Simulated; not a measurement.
# B_i (4-fold void) (+1) in a 54-atom cell of BP (F-43m), part 2 of 2

Wanted: the geometry of B_i (4-fold void) at charge +1 in BP (F-43m), and the states that it brings. We take a cell of 54 host atoms with 1 B put in.

Plane-wave PAW DFT, r2SCAN and HSE06; relaxation and single points of a defect supercell at fixed charge in a uniform background.

So far: Starting point; Relaxation, r2SCAN.

In doubt: a hybrid run on one k-point (step 3), which bears on gaps, levels and energies.

### Step 3. Relaxing the atoms, HSE06

Level of this step: plane-wave PAW DFT, HSE06; relaxation of all atoms of a supercell at fixed charge in a uniform background; PAW set soft_1.

A change of functional changes the forces, most of all where a carrier localises, so the structure is relaxed again under HSE06.

The sampling is now one point at (¼, ¼, ¼).

The input, qp1.hrelax/input.yaml:

```yaml
crystal:
  checkpoint: "../qp1.relax.run"
  host: checkpoint
total_charge: 1
basis:
  ecutwfc: 420
  xc_grid: 2
hamiltonian:
  xc: hse06
  pseudopotentials: { kind: paw, paw: { folder: soft_1 } }
kpoints:
  mp_grid: { grid: [1, 1, 1], shift: [0.25, 0.25, 0.25] }
scf:
  occupations: { method: fixed }
  max_iter: 100
output:
  forces: true
  charged_corrections:
    epsilon: 9.31
    static_epsilon: 9.42
    defect_position: [0.75, 0.083333, 0.75]
relax:
  f_tol: 0.03
  max_steps: 40
  escape_saddle: false
checkpoint:
  write: "../qp1.hrelax.run"
  compress: false
  write_wavefunctions: true
  write_every: 100000
```

Command:

```bash
$ dft run input.yaml --threads 8 --pin off --max-ram 18841MiB --backend cpu --events-out ev --progress --plain --runs-dir out
```

Numbers of over 12 decimals in the logs are rounded to 6 here.

The log of the run:

```text
[...]
Warning: kpoints.mp_grid.shift: disabling space-group detection — at a shift other than 0 and half a step a hybrid functional's run that is held to the crystal's symmetry can end above its lowest state, and by default nothing tells of it, so the full k-mesh [...]
crystal.checkpoint: the structure is that of <dir>, a `relax` run, at its step 6: its result, under r2scan at a charge of 1 e; 55 atoms read, 0 with a starting moment; this deck's functional is hse06; no density is read with it (checkpoint.read); [...]
exact exchange: scf.exx.singularity resolves to wigner_seitz, which cuts the screened interaction at the faces of the exchange supercell's Wigner-Seitz cell, so that each pair interacts once, at the shortest of its separations (the periodic images that this [...]
[...]
davidson cushion auto → on  (no smearing: the cushion is to keep the highest requested band from converging to the state above it; pin scf.eigensolver.cushion to override)
Crystal: 55 atoms, lattice volume = 630.129 Å³
Basis set: ecut = 420 eV, 12339 PW (Γ), exchange–correlation on 144×144×144 points (8 copies of the dense FFT grid, shifted against one another)
Bands: 164, of which v1, the nominal top of the filled ones, is band 109 counted from 1 (108 counted from 0)
Symmetry: 1 space group operations
k-points: 1
[...]
SCF iter   1: F=—  HF=-24809.143728 eV  |F-HF|=—  |Δ(HF+E_count)|=         —  Δρ=9.51e-2  dr2=6.55e1  ethr=1.00e-1  ⟨swp⟩=8.0  Hψ=659  notcnv=0
[...]
SCF iter  13: F=-24788.484147 eV  HF=-24788.484147 eV  |F-HF|=1.07e-8  |Δ(HF+E_count)|=   7.14e-8  Δρ=2.26e-6  dr2=3.09e-8  ethr=4.52e-10  ⟨swp⟩=4.0  Hψ=417  notcnv=0
SCF 1 converged in 13 iterations: F = -24788.484147 eV  dr2 = 3.09e-8
[...]
Exchange kernel: α = 0.2500, screened, ω = 0.2079 Å⁻¹, Wigner–Seitz truncation, v(0) = 835.3300 eV·Å³, q-mesh 1×1×1, nearest image of the exchange supercell L = 9.62 Å, pair-density grid 36×36×36, without the augmentation charges, whose exchange is taken in [...]
Frozen-core exchange: fock
[...]
SCF iter   9: F=-24807.088519 eV  HF=-24807.088520 eV  |F-HF|=5.88e-7  |Δ(HF+E_count)|=   1.19e-5  Δρ=8.50e-6  dr2=4.01e-6  ethr=1.10e-8  ⟨swp⟩=3.0  Hψ=365  notcnv=0
SCF 2 stopped early in 9 iterations: F = -24807.088519 eV  dr2 = 4.01e-6
  Residual-converged pass: ⟨swp⟩=4.0  Hψ=462  notcnv=0  max |occ|·‖R‖ = 5.4e-6 eV (tolerance 6.7e-6 eV)  dr2=4.02e-6  dr2_onsite=1.06e-8  max |Δocc| = 0.0e0
hybrid outer 1: dexx = +7.432e-2 eV, tail = 1.71e-5 eV
SCF iter   1: F=—  HF=-24807.088276 eV  |F-HF|=—  |Δ(HF+E_count)|=         —  Δρ=1.49e-5  dr2=1.96e-6  ethr=3.93e-8  ⟨swp⟩=5.0  Hψ=377  notcnv=0
[...]
SCF iter   3: F=-24807.088276 eV  HF=-24807.088276 eV  |F-HF|=4.58e-8  |Δ(HF+E_count)|=   6.18e-7  Δρ=3.25e-6  dr2=7.20e-8  ethr=4.88e-11  ⟨swp⟩=7.0  Hψ=581  notcnv=0
SCF 3 converged in 3 iterations: F = -24807.088276 eV  dr2 = 7.20e-8
[...]
hybrid outer 2: dexx = +7.775e-7 eV, tail = 1.47e-7 eV, Δε = 4.54e-4 eV (about 5.03e-5 eV left of the loop's levels), ΔF = 1.22e-3 eV/Å (tail 6.89e-4)
WARN: the filled states extend beyond the cell (their overlap across the Brillouin zone is 0.279, against 0 in a metal and nearly 1 for localised states). With one k-point a hybrid's gap, moments and forces can then be wrong. [...]
relax step   1: F+E_penalty+E_count = -24807.08827559 eV  Δ(F+E_penalty+E_count) = +0.000e0 eV  max|allowed force component| = 4.794e-1 eV/Å  Δτ_max = 0.0000 Å  (25 SCF iters, accepted)
[...]
relax step   2: F+E_penalty+E_count = -24807.12701233 eV  Δ(F+E_penalty+E_count) = -3.874e-2 eV  max|allowed force component| = 2.577e-1 eV/Å  Δτ_max = 0.0144 Å  (12 SCF iters, dr2 threshold 1.44e-5 eV, accepted)
relax step   3: F+E_penalty+E_count = -24807.14659689 eV  Δ(F+E_penalty+E_count) = -1.958e-2 eV  max|allowed force component| = 4.905e-2 eV/Å  Δτ_max = 0.0186 Å  (12 SCF iters, dr2 threshold 4.15e-6 eV, accepted)
relax step   4: F+E_penalty+E_count = -24807.14792200 eV  Δ(F+E_penalty+E_count) = -1.325e-3 eV  max|allowed force component| = 3.929e-2 eV/Å  Δτ_max = 0.0049 Å  (13 SCF iters, accepted)
relax step   5: F+E_penalty+E_count = -24807.14857053 eV  Δ(F+E_penalty+E_count) = -6.485e-4 eV  max|allowed force component| = 3.513e-2 eV/Å  Δτ_max = 0.0066 Å  (12 SCF iters, accepted)
[...]
relax step   6: F+E_penalty+E_count = -24807.14914333 eV  Δ(F+E_penalty+E_count) = -5.728e-4 eV  max|allowed force component| = 2.504e-2 eV/Å  Δτ_max = 0.0124 Å  (12 SCF iters, accepted)
hybrid SCF converged: 2 outer / 12 inner (+0 warm-up), last move |dexx| = 5.00e-9 eV, tail = 5.67e-8 eV
Stability not checked: this state was not tested for a lower state beside it, because the functional holds exact exchange (a hybrid, or Hartree-Fock), whose exchange loop this test does not read (fock_operator; see scf.lower_state_search)
Free energy (F): -24807.149143 eV
[...]
Internal energy: -24807.149143 eV  (E = F + TS)
E sigma→0 (E₀):  -24807.149143 eV
Fermi energy:    9.065268 eV
[...]
--- Forces (eV/Å), atoms counted from 1 ---
  atom   1  B      0.00325528     0.00113115     0.00296657
  atom   2  P     -0.00154981    -0.00392186    -0.00128094
  [... 2 atoms left out ...]
  atom   5  B     -0.01139015     0.00500085     0.00457101
  [... 16 atoms left out ...]
  atom  22  P     -0.00647681     0.00011681    -0.00578896
  [... 1 atom left out ...]
  atom  24  P     -0.01177064    -0.00555807    -0.00558273
  [... 11 atoms left out ...]
  atom  36  P     -0.00643084    -0.00574612     0.00021772
  atom  37  B      0.00457250     0.00568370    -0.01162042
  [... 3 atoms left out ...]
  atom  41  B      0.01327492     0.01421240     0.01370528
  [... 5 atoms left out ...]
  atom  47  B      0.00524537    -0.01171580     0.00581202
  [... 4 atoms left out ...]
  atom  52  P      0.00010593    -0.00578739    -0.00589619
  [... 1 atom left out ...]
  atom  54  P     -0.00636395    -0.01192426    -0.00572365
  atom  55  B      0.02504367     0.02138055     0.02182163
  max |Σ_I F_I| component: 4.80e-5 eV/Å
--- Charged-cell corrections in eV (Makov–Payne, q = +1.000 e, ε = 9.420) ---
[...]
E_corr1          = +0.257494  (monopole, q²α_M/2εL)
[...]
--- Band table (eV) ---
[...]
guard bands above this table: 15 of the run's 164 bands. The solve was not asked for them (output.publish_guard_bands: true or output.eigenvalues: true publishes all)
--- Relaxed structure (6 steps of the walk, 6 accepted, 0 SCFs on fresh bases) ---
  F+E_penalty+E_count = -24807.14914333 eV   max|allowed force component| = 2.504e-2 eV/Å
  atoms:
    - { symbol: B, position: [0.001931, 0.001408, 0.000564] }
    - { symbol: P, position: [0.250812, 0.250393, 0.249447] }
    [... 2 atoms left out ...]
    - { symbol: B, position: [-0.008351, 0.003960, 0.669563] }
    [... 16 atoms left out ...]
    - { symbol: P, position: [0.579908, 0.253838, 0.578567] }
    [... 1 atom left out ...]
    - { symbol: P, position: [0.579186, 0.254842, 0.920448] }
    [... 11 atoms left out ...]
    - { symbol: P, position: [0.579904, 0.912959, 0.919446] }
    - { symbol: B, position: [0.670934, 0.003986, -0.009777] }
    [... 3 atoms left out ...]
    - { symbol: B, position: [0.668296, 0.001358, 0.666958] }
    [... 5 atoms left out ...]
    - { symbol: B, position: [0.670941, 0.324595, 0.669596] }
    [... 4 atoms left out ...]
    - { symbol: P, position: [0.920813, 0.912937, 0.578540] }
    [... 1 atom left out ...]
    - { symbol: P, position: [0.921828, 0.912209, 0.920482] }
    - { symbol: B, position: [0.752221, 0.084856, 0.750527] }
```

It took 2.6 min on 8 threads of Arm Neoverse V2, shared host; peak memory 1.4 GiB; 20 min of CPU time.

Step by step:

```csv
step,energy less that of the first step (eV),largest force component (eV/Å)
1,0.0000,0.4794
2,-0.0387,0.2577
3,-0.0583,0.0490
4,-0.0596,0.0393
5,-0.0603,0.0351
6,-0.0609,0.0250
```

The atoms that moved most (Å):

```csv
atom,dx,dy,dz,length
B5,0.027,-0.015,-0.016,0.034
B47,-0.015,0.026,-0.015,0.034
B37,-0.015,-0.015,0.026,0.033
B41,-0.015,-0.015,-0.015,0.026
B55,0.016,0.012,0.013,0.024
P16,-0.021,-0.001,-0.001,0.021
P28,-0.001,-0.021,-0.001,0.021
P32,-0.001,-0.001,-0.021,0.021
```

The largest force component ends at 0.0250 eV/Å, within the tolerance of 0.03 eV/Å. The energy fell by 0.06 eV.

Neighbours of B55 at the end:

```csv
atom,distance (Å)
B5,1.881
B37,1.883
B47,1.884
B41,1.972
P54,2.311
P40,2.311
P24,2.313
P52,2.340
P36,2.342
P22,2.343
```

### Step 4. Levels and charges at this geometry

The relaxed structure is kept and the sampling changed to a 2×2×2 shifted mesh. This run also reports how far each state near the gap is spread.

The sampling is now a 2×2×2 shifted mesh.

The input, qp1.hyb/input.yaml:

```yaml
crystal:
  checkpoint: "../qp1.hrelax.run"
  host: checkpoint
total_charge: 1
basis:
  ecutwfc: 420
  xc_grid: 2
hamiltonian:
  xc: hse06
  pseudopotentials: { kind: paw, paw: { folder: soft_1 } }
kpoints:
  mp_grid: { grid: [2, 2, 2], shift: [0.5, 0.5, 0.5] }
scf:
  occupations: { method: fixed }
  max_iter: 100
output:
  forces: true
  charged_corrections:
    epsilon: 9.31
    static_epsilon: 9.42
    defect_position: [0.75, 0.083333, 0.75]
  eigenvalues: true
  eigenstates: { localisation: true }
  populations: true
checkpoint:
  read: "../qp1.hrelax.run"
  write: "../qp1.hyb.run"
  compress: false
  write_wavefunctions: false
  write_every: 100000
```

The log of the run:

```text
[...]
Crystal: 55 atoms, lattice volume = 630.129 Å³
Basis set: ecut = 420 eV, 12339 PW (Γ), exchange–correlation on 144×144×144 points (8 copies of the dense FFT grid, shifted against one another)
Bands: 164, of which v1, the nominal top of the filled ones, is band 109 counted from 1 (108 counted from 0)
Symmetry: 1 space group operations
[...]
k-points: 4 of 8 (time reversal used)
[...]
Stability of the state it starts from, as read at its close in the unpolarized treatment: not read, because the functional holds exact exchange (a hybrid, or Hartree-Fock), whose exchange loop this test does not read (fock_operator)
[...]
SCF iter   6: F=-24795.747542 eV  HF=-24795.747551 eV  |F-HF|=8.71e-6  |Δ(HF+E_count)|=   1.43e-4  Δρ=6.87e-5  dr2=3.10e-5  ethr=3.72e-7  ⟨swp⟩=4.0  Hψ=1698  notcnv=0
SCF 1 stopped early in 6 iterations: F = -24795.747542 eV  dr2 = 3.10e-5
[...]
Frozen-core exchange: fock
[...]
atom  54  P      0.10956625     0.39677546     0.10992299
  atom  55  B     -0.11142434    -0.11501183    -0.11458228
  max |Σ_I F_I| component: 1.09e-4 eV/Å
--- Charged-cell corrections in eV (Makov–Payne, q = +1.000 e, ε = 9.310 of the electrons, 9.420 with the ions) ---
[...]
E_corr1          = +0.260537  (monopole, q²α_M/2εL)
  F Makov-Payne    = n/a  (the rows are of the electrons' constant alone; dft place-levels tells what screens the charge)
[...]
--- Band table (eV) ---
[...]
[... further k-points left out ...]
--- Löwdin populations: 55 sites ---
  site symbol       q [e]
     0      B      3.6284
     1      P      4.2781
  [... 2 atoms left out ...]
     4      B      3.5914
  [... 16 atoms left out ...]
    21      P      4.2193
  [... 1 atom left out ...]
    23      P      4.2063
  [... 11 atoms left out ...]
    35      P      4.2193
    36      B      3.5917
  [... 3 atoms left out ...]
    40      B      3.5916
  [... 5 atoms left out ...]
    46      B      3.5917
  [... 4 atoms left out ...]
    51      P      4.2189
  [... 1 atom left out ...]
    53      P      4.2058
    54      B      3.0458
  spilling = 0.008368 (of n_electrons = 218.000000)
[key lines of the parts left out:]
Free energy (F): -24813.772792 eV
Fermi energy:    9.814119 eV
```

It took 3.3 min on 8 threads; peak memory 8.8 GiB.

The column dr2 measures how far the density is from self-consistency, as an energy; F and HF (Harris–Foulkes) agree once it is small.

Under HSE06 at a 2×2×2 shifted mesh the largest force component on this structure is 0.58 eV/Å, so it isn't at rest in these settings.

States next to the filling edge at the first k-point, on the run's own zero (eigenstates.tsv). The participation number counts the atoms that a state is spread over, of 55; bands count from 0.

```
spin  band  energy (eV)  occupation  participation  largest share on  share
both   103        7.724        2.00           53.0               B43   0.03
both   104        7.725        2.00           53.0               B27   0.03
both   105        7.994        2.00           53.2               B41   0.03
both   106        8.702        2.00           53.6                B5   0.02
both   107        8.702        2.00           53.6               B31   0.02
both   108        9.067        2.00           15.6               B55   0.21
both   109       11.195        0.00           25.1               B55   0.13
both   110       11.258        0.00           49.3               P54   0.04
both   111       11.261        0.00           49.4               P24   0.05
both   112       11.419        0.00           49.2               B55   0.04
both   113       11.596        0.00           33.9               B55   0.08
```

Under HSE06 at the first k-point of a 2×2×2 shifted mesh, the highest filled state is spread over 16 of 55 atoms, and the lowest empty one, 2.13 eV above it, is spread over 25 of 55 atoms.

Valence electrons by atom (Löwdin), nearest atoms first, with the excess over far atoms of the same element, which can also hold differences between inequivalent host sites (the log counts sites from 0):

```csv
atom,distance from the centre (Å),electrons,excess
B55,0.03,3.046,-0.582
B37,1.89,3.592,-0.036
B47,1.90,3.592,-0.036
B5,1.90,3.591,-0.036
B41,1.94,3.592,-0.036
P36,2.32,4.219,-0.065
P22,2.32,4.219,-0.065
P52,2.33,4.219,-0.066
```

From the caveats of place-levels on the HSE06 run of this state at a 2×2×2 shifted mesh, each cut to its opening words:

- charge +1: how wide its charge is, is not read beside other atoms or cores, and a band state would take no correction
- charge +1: the host's ions (past the first shell or, of a walk that freed a part, those that it held) aren't shown at rest: they stand up to 0.033 Å off their sites, [...]
- charge +1: its sublattices stand up to 0.0019 Å off the host's, which by the two runs' forces adds about -0.02 eV to its energy against the host's, and moves the band [...]

### Step 5. Summary of results

| Property | Result |
| --- | --- |
| charge | +1 |
| total moment | none, the run has no spin polarisation |
| energy gained in the first finished relaxation of this state as set up | 1.84 eV, from the start as set up |
| largest displacement from the places given at the start (HSE06) | 0.07 Å, counted against the far atoms |
| neighbours of B55 (HSE06) | B 1.88, B 1.88, B 1.88, B 1.97, P 2.31, P 2.31, P 2.31, P 2.34, P 2.34, P 2.34 Å |
| correction by place-levels, image charge and alignment (HSE06) | 0.40 eV |
| highest filled state at the first k-point | spread over 16 of 55 atoms |
| lowest empty state at the first k-point | 2.13 eV above it, spread over 25 of 55 atoms |

What this shows: At charge +1 the cell relaxes by 1.84 eV from its start (a figure that depends in part on that start) in its first finished relaxation; after the last one (HSE06) atoms stand up to 0.07 Å from the places given at the start; at the first k-point the highest filled state is spread over 16 of 55 atoms and the lowest empty one lies 2.13 eV above it. place-levels (HSE06) holds charge +1 at 0 μB, and puts (+2/+1) at 0.10 eV and (+1/0) at 0.84 eV above the valence top, with a gap of 1.87 eV. The energy fell by 1.838 eV from the randomly displaced start; against the sites as typed, P52 ends farthest off, by 0.07 Å, once the mean shift is taken out. Under HSE06, first to last step the energy falls by 0.061 eV; the largest move, 0.034 Å, is that of B5 and 1 other atom alike. Keep in mind: force components of up to 0.58 eV/Å remain in a run at the final settings.

[Logs are printed without paths, hosts, clocks, repeated set-up lines and the standing remarks that a program may print on its own settings, such as how far it seeks lower states.]

[Hosts, paths, dates, database ids (printed as entryN), source tags and the programs' standing remarks are cut or masked in the printed files.]

[A defect's name tells the site on which it was built; relaxed atoms can leave that site.]

[For some hosts the program warned that the k-mesh of the response run may be too coarse for force constants and the static dielectric constant; such warnings are not shown here.]
